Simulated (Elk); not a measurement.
# Cost against accuracy in the optics of CuI (Marshite)

How far do the settings move the optical read-outs of CuI (Marshite)? The cell comes from an older database entry, whose edges can differ from later determinations, mostly by under a per cent.

Main program and level: Elk 11.2.3 (patched build); DFT, PBE, all-electron APW+lo, Dirac cores, scalar-relativistic bands, independent-particle optical response without local fields.

The database entry behind the starting cell differs from later determinations by our own check (about 0.15 % long (mineral sample)), so it need not match the best structure at ambient conditions.

**1. The structure**

Symmetry: F-43m, No. 216, cubic system. Conventional cell: a = 6.063 Å, b = 6.063 Å, c = 6.063 Å, α = 90.00°, β = 90.00°, γ = 90.00°. I has 4 Cu at 2.63 Å nearest. Cu has 4 I at 2.63 Å nearest. Farther neighbours and most contacts between anions are not listed.

Structure file:

```cif
data_structure
_symmetry_space_group_name_H-M 'F-43m'
_symmetry_Int_Tables_number 216
_cell_length_a 6.0630
_cell_length_b 6.0630
_cell_length_c 6.0630
_cell_angle_alpha 90.000
_cell_angle_beta 90.000
_cell_angle_gamma 90.000
_cell_volume 222.88
loop_
_atom_site_label
_atom_site_type_symbol
_atom_site_symmetry_multiplicity
_atom_site_Wyckoff_symbol
_atom_site_fract_x
_atom_site_fract_y
_atom_site_fract_z
_atom_site_occupancy
I1 I 4 a 0.00000 0.00000 0.00000 1
Cu1 Cu 4 c 0.25000 0.25000 0.25000 1
```

**2. Ground state**

The self-consistent density comes first; it also tells whether there is a gap, which decides the occupations and the need for a Drude term.

This step: DFT, PBE, all-electron APW+lo, Dirac cores, scalar-relativistic bands, ground state (Elk 11.2.3 (patched build)).

elk.in reads:

```
tasks
  0
  120

xctype
  20

nempty
  14

lorbcnd
  .true.

rgkmax
  7.0

swidth
  0.0018375

maxscl
  100

epsengy
  1e-05

sppath
  './'

avec
  0.000000000000 5.728704746803 5.728704746803
  5.728704746803 0.000000000000 5.728704746803
  5.728704746803 5.728704746803 0.000000000000

atoms
  2
  'I.in'
  1
  0.000000000000 0.000000000000 0.000000000000   0.000 0.000 0.000
  'Cu.in'
  1
  0.750000000000 0.750000000000 0.750000000000   0.000 0.000 0.000

ngridk
  10 10 10
```

Command:

```bash
$ OMP_NUM_THREADS=4 elk
```

Numbers of over 12 decimals in the logs are rounded to 6 here.

The log of the run:

```text
┌─────────────────────────┐
│ Elk code version 11.2.3 │
└─────────────────────────┘

All units are atomic (Hartree, Bohr, etc.)

┌─────────────────────────────────────────────────┐
│ Ground-state run starting from atomic densities │
└─────────────────────────────────────────────────┘

Lattice vectors :
   0.000000000       5.728704747       5.728704747
   5.728704747       0.000000000       5.728704747
   5.728704747       5.728704747       0.000000000

Reciprocal lattice vectors :
 -0.5483949326      0.5483949326      0.5483949326
[...]
species : 1 (I)
   atom 1                    :    50.83838326     (  0.2629874248E-03)
  species : 2 (Cu)
   atom 1                    :    28.06037819     (  0.2061689207E-03)
 total in muffin-tins        :    78.89876144
 total calculated charge     :    81.99935248
 total charge                :    82.00000000
 error                       :   0.6475183088E-03

┌──────────────────────────────┐
│ Self-consistent loop stopped │
└──────────────────────────────┘

Warning : core states of species 1 leak from the muffin-tin :   0.2629874248E-03

Warning : core states of species 2 leak from the muffin-tin :   0.2061689207E-03

Wrote STATE.OUT
[key lines of the parts left out:]
total energy                :     -8774.0955163592
```

Elapsed: 19 s, on 4 threads of Arm Neoverse V2, shared host; peak memory 0.13 GiB; 67 s of CPU time.

Numbers from this step:

| Item | Value |
| --- | --- |
| total energy | -8774 Ha |
| Fermi energy | 4.595 eV |
| DOS at the Fermi level | 4.22e-6 states/eV/cell |
| gap on the k-mesh | 1.097 eV |
| direct gap on the mesh | 1.097 eV |

There is a gap, 1.10 eV on this mesh (points off the mesh can give less), so no carriers' term is needed.

**3. Independent particles**

The spectrum is a sum over vertical transitions between filled and empty bands at the fixed density, so many empty bands are needed.

This step: DFT, PBE, all-electron APW+lo, Dirac cores, scalar-relativistic bands, independent-particle optical response without local fields (Elk 11.2.3 (patched build)).

elk.in, as its differences from that of step 2:

```diff
@@ -1,4 +1,6 @@
 tasks
-  0
-  120
+  121
+
+optcomp
+  1 1
 
@@ -17,9 +19,7 @@
 swidth
-  0.0018375
+  0.0073499
 
-maxscl
-  100
-
-epsengy
-  1e-05
+wplot
+  400 100 0
+  0.0 0.80849
```

Command:

```bash
$ OMP_NUM_THREADS=4 elk
```

The log of the run:

```text
┌─────────────────────────────────┐
│ Elk code version 11.2.3 started │
└─────────────────────────────────┘

Info(readinput): the functional depends on the density's gradient
 muffin-tin radial points multiplied by    2.00000
 (not where nrmtscf is given)

┌────────────────────┐
│ Current task : 121 │
└────────────────────┘
Info(checkmt): changed muffin-tin radius of species 1 (I) from   2.6000 to   2.5538
Info(checkmt): changed muffin-tin radius of species 2 (Cu) from   2.4000 to   2.3574

Info(dielectric):
 dielectric tensor written to EPSILON_ij.OUT
 optical conductivity written to SIGMA_ij.OUT
 for components
  i = 1, j = 1

┌──────────────────┐
│ Elk code stopped │
└──────────────────┘
```

The job ended after 1.8 s (4 threads; peak memory 0.04 GiB; 7.5 s of CPU time).

Read-outs, printed or worked out from the files:

```
electronic dielectric constant ε∞, mean over x, y and z (by symmetry where fewer were run) : 6.828
```

The Im ε, E ∥ x has structure finer than the step of the table below, so its rows give means over 1 eV, whole bins alone (the curve runs from 0 to 21.9 eV). Peaks (eV: height): 4.6: 7.25, 6.8: 9.43.

Sum at mesh points, not converged in k; values under the direct gap are tails of Lorentzian lines. Table of Im ε, E ∥ x by photon energy; means over each step:

photon energy (eV), Im ε, E ∥ x and a bar:
```
        1       0.48 #
        2       1.51 #####
        3       3.40 ############
        4       5.15 ###################
        5       5.74 #####################
        6       7.56 ############################
        7       8.08 ##############################
        8       3.91 ##############
        9       3.83 ##############
       10       2.47 ########
       11       1.43 ####
       12       1.24 ####
       13       1.03 ###
       14       0.87 ##
       15       0.80 ##
       16       0.66 #
       17       0.60 #
       18       0.50 #
       19       0.41 
       20       0.37 
       21       0.31
```

**4. RPA with local fields**

The induced potential is part of this response.

This step: DFT, PBE, all-electron APW+lo, Dirac cores, scalar-relativistic bands, RPA, optical limit (Elk 11.2.3 (patched build)).

elk.in, as its differences from that of step 3:

```diff
@@ -1,3 +1,9 @@
 tasks
-  121
+  320
+
+fxctype
+  1
+
+gmaxrf
+  2.2
```

Command:

```bash
$ OMP_NUM_THREADS=4 elk
```

The log of the run:

```text
┌─────────────────────────────────┐
│ Elk code version 11.2.3 started │
└─────────────────────────────────┘

Info(readinput): the functional depends on the density's gradient
 muffin-tin radial points multiplied by    2.00000
 (not where nrmtscf is given)

┌────────────────────┐
│ Current task : 320 │
└────────────────────┘
Info(checkmt): changed muffin-tin radius of species 1 (I) from   2.6000 to   2.5538
Info(checkmt): changed muffin-tin radius of species 2 (Cu) from   2.4000 to   2.3574

Info(tddftlr):
 Dielectric tensor written to EPSILON_TDDFT_ij.OUT
 Inverse written to EPSINV_TDDFT_ij.OUT
 Macroscopic part written to EPSM_TDDFT_ij.OUT
 for components
  i = 1, j = 1

 Faraday angle parameters Δδ and Δβ written to FARADAY.OUT
 MOKE Kerr angle written to KERR_TDDFT.OUT
 Magnetic linear dichroism (MLD) spectrum written to MLD.OUT

 Note that the q-vector is zero and therefore the head of the
 tensor is a 3 × 3 matrix and the wings are 3 × ngrf matrices

┌──────────────────┐
│ Elk code stopped │
└──────────────────┘
```

Wall time 7.7 min (4 threads); peak memory 0.1 GiB; 27 min of CPU time.

Numbers from this step:

```
electronic dielectric constant ε∞, mean over x, y and z (by symmetry where fewer were run) : 6.178
```

The runs together. Im ε against photon energy; read off at these points:

```
photon energy (eV)  base run  RPA with local fields
              0.00         0                      -
              0.50     0.115                  0.113
              1.00     0.573                  0.579
              1.50     0.883                  0.887
              2.00      1.31                   1.32
              2.50      2.18                   2.16
              3.00      3.26                   3.23
              3.30      4.14                   4.15
              3.50      3.48                   3.51
              4.00      5.35                   4.96
              4.50      7.05                   6.18
              4.57      7.25                   6.34
              4.62      7.24                   6.35
              5.00      5.00                   4.01
              5.50      5.74                   4.06
              6.00      8.07                   5.59
              6.50      7.63                   5.59
              6.82      9.43                   6.89
              7.00      8.49                   6.82
              7.26      7.86                   7.21
              7.50      5.33                   5.55
              8.00      3.49                   3.00
              8.50      4.21                   3.12
              9.00      3.71                   2.84
              9.50      3.57                   3.22
             10.00      2.31                   2.52
             10.50      1.83                   2.11
             11.00      1.38                   1.49
             11.50      1.22                   1.23
             12.00      1.32                   1.29
             12.50      1.05                   1.08
             13.00      1.01                   1.02
             13.50     0.957                  0.963
             14.00     0.871                  0.839
             14.50     0.787                  0.719
             15.00     0.838                  0.796
             15.50     0.692                  0.681
             16.00     0.653                  0.638
             16.50     0.637                  0.594
             17.00     0.560                  0.528
             17.50     0.625                  0.641
             18.00     0.497                  0.590
             18.50     0.436                  0.486
             19.00     0.403                  0.450
             19.50     0.376                  0.394
             20.00     0.361                  0.387
             20.50     0.349                  0.372
             21.00     0.315                  0.385
             21.50     0.274                  0.340
```

ε∞ goes from 6.83 to 6.18, at 23 times the base run's time with the bands' step included (this step alone took 7.7 min, against 1.8 s).

**5. ALDA kernel**

ALDA on top of RPA lets exchange and correlation respond too.

This step: DFT, PBE, all-electron APW+lo, Dirac cores, scalar-relativistic bands, linear-response TDDFT with the ALDA kernel, optical limit (Elk 11.2.3 (patched build)).

elk.in, as its differences from that of step 4:

```diff
@@ -4,3 +4,3 @@
 fxctype
-  1
+  3
```

Command:

```bash
$ OMP_NUM_THREADS=4 elk
```

The log of the run:

```text
┌─────────────────────────────────┐
│ Elk code version 11.2.3 started │
└─────────────────────────────────┘

Info(readinput): the functional depends on the density's gradient
 muffin-tin radial points multiplied by    2.00000
 (not where nrmtscf is given)

┌────────────────────┐
│ Current task : 320 │
└────────────────────┘
Info(checkmt): changed muffin-tin radius of species 1 (I) from   2.6000 to   2.5538
Info(checkmt): changed muffin-tin radius of species 2 (Cu) from   2.4000 to   2.3574

Info(tddftlr):
 Dielectric tensor written to EPSILON_TDDFT_ij.OUT
 Inverse written to EPSINV_TDDFT_ij.OUT
 Macroscopic part written to EPSM_TDDFT_ij.OUT
 for components
  i = 1, j = 1

 Faraday angle parameters Δδ and Δβ written to FARADAY.OUT
 MOKE Kerr angle written to KERR_TDDFT.OUT
 Magnetic linear dichroism (MLD) spectrum written to MLD.OUT

 Note that the q-vector is zero and therefore the head of the
 tensor is a 3 × 3 matrix and the wings are 3 × ngrf matrices

┌──────────────────┐
│ Elk code stopped │
└──────────────────┘
```

Run time: 7.7 min. Hardware: 4 threads; peak memory 0.1 GiB; 27 min of CPU time.

Numbers from this step:

| Property | Result |
| --- | --- |
| electronic dielectric constant ε∞, mean over x, y and z (by symmetry where fewer were run) | 6.407 |

The runs together. Table of Im ε by photon energy; read off at these points:

```csv
photon energy (eV),RPA with local fields,ALDA kernel
0.50,0.113,0.117
1.00,0.579,0.595
1.50,0.887,0.922
2.00,1.32,1.38
2.50,2.16,2.29
3.00,3.23,3.40
3.30,4.15,4.34
3.50,3.51,3.61
4.00,4.96,5.19
4.50,6.18,6.31
4.57,6.34,6.45
4.62,6.35,6.44
5.00,4.01,4.16
5.50,4.06,4.51
6.00,5.59,6.45
6.50,5.59,6.30
6.82,6.89,7.82
7.00,6.82,7.35
7.26,7.21,7.28
7.50,5.55,5.18
8.00,3.00,2.97
8.50,3.12,3.21
9.00,2.84,2.96
9.50,3.22,3.31
10.00,2.52,2.44
10.50,2.11,2.01
11.00,1.49,1.42
11.50,1.23,1.20
12.00,1.29,1.29
12.50,1.08,1.05
13.00,1.02,1.000
13.50,0.963,0.950
14.00,0.839,0.837
14.50,0.719,0.725
15.00,0.796,0.805
15.50,0.681,0.672
16.00,0.638,0.625
16.50,0.594,0.586
17.00,0.528,0.529
17.50,0.641,0.645
18.00,0.590,0.556
18.50,0.486,0.468
19.00,0.450,0.431
19.50,0.394,0.385
20.00,0.387,0.378
20.50,0.372,0.369
21.00,0.385,0.366
21.50,0.340,0.318
```

Against “RPA with local fields”: ε∞ goes from 6.18 to 6.41, at about the same cost with the bands' step included (this step alone took 7.7 min, against 7.7 min).

**6. The ladder**

Times include the step that made the bands; memory is that of the last step alone.

Times are for 4 threads of Arm Neoverse V2, shared host. The runs compared:

| no. | run | electronic dielectric constant ε∞, mean over x, y and z (by symmetry where fewer were run) | time | memory (GiB) |
| --- | --- | --- | --- | --- |
| 1 | independent particles | 6.828 | 21 s | 0.04 |
| 2 | RPA with local fields | 6.178 | 8 min | 0.1 |
| 3 | ALDA kernel | 6.407 | 8 min | 0.1 |

**7. What came out**

```yaml
electronic_dielectric_constant_eps_infinity_mean_over_x_y_and_z_by_symmetry_where_fewer_were_run_independent_particles: 6.83
```

ε∞ moves most in “RPA with local fields” (-10 %) and “ALDA kernel, local fields included” (-6 %). On the mesh the gap is 1.10 eV and the least direct gap 1.10 eV. Across the runs of step 6 the electronic dielectric constant ε∞, mean over x, y and z (by symmetry where fewer were run) runs from 6.18 (RPA with local fields) to 6.83 (independent particles), while the wall time spans a factor of 23. In the base spectrum excitons and phonon-assisted transitions are missing, and so are local fields; PBE gaps are as a rule too small, which pulls the onset down and ε∞ up. Spin-orbit coupling is left out although heavy atoms are present. In the base run the sum runs over mesh points 0.18 Å⁻¹ apart with no interpolation, so peaks are partly noise of the mesh; over so small a direct gap single mesh points weigh heavily, so ε∞, n and their changes from run to run can be far off.

[Machine, clock and banner lines and Python warnings are left out of the logs.]

[Logs are printed without paths, hosts, clocks, repeated set-up lines and the standing remarks that a program may print on its own settings, such as how far it seeks lower states.]

[Hosts, paths, dates, database ids (printed as entryN), source tags and the programs' standing remarks are cut or masked in the printed files.]
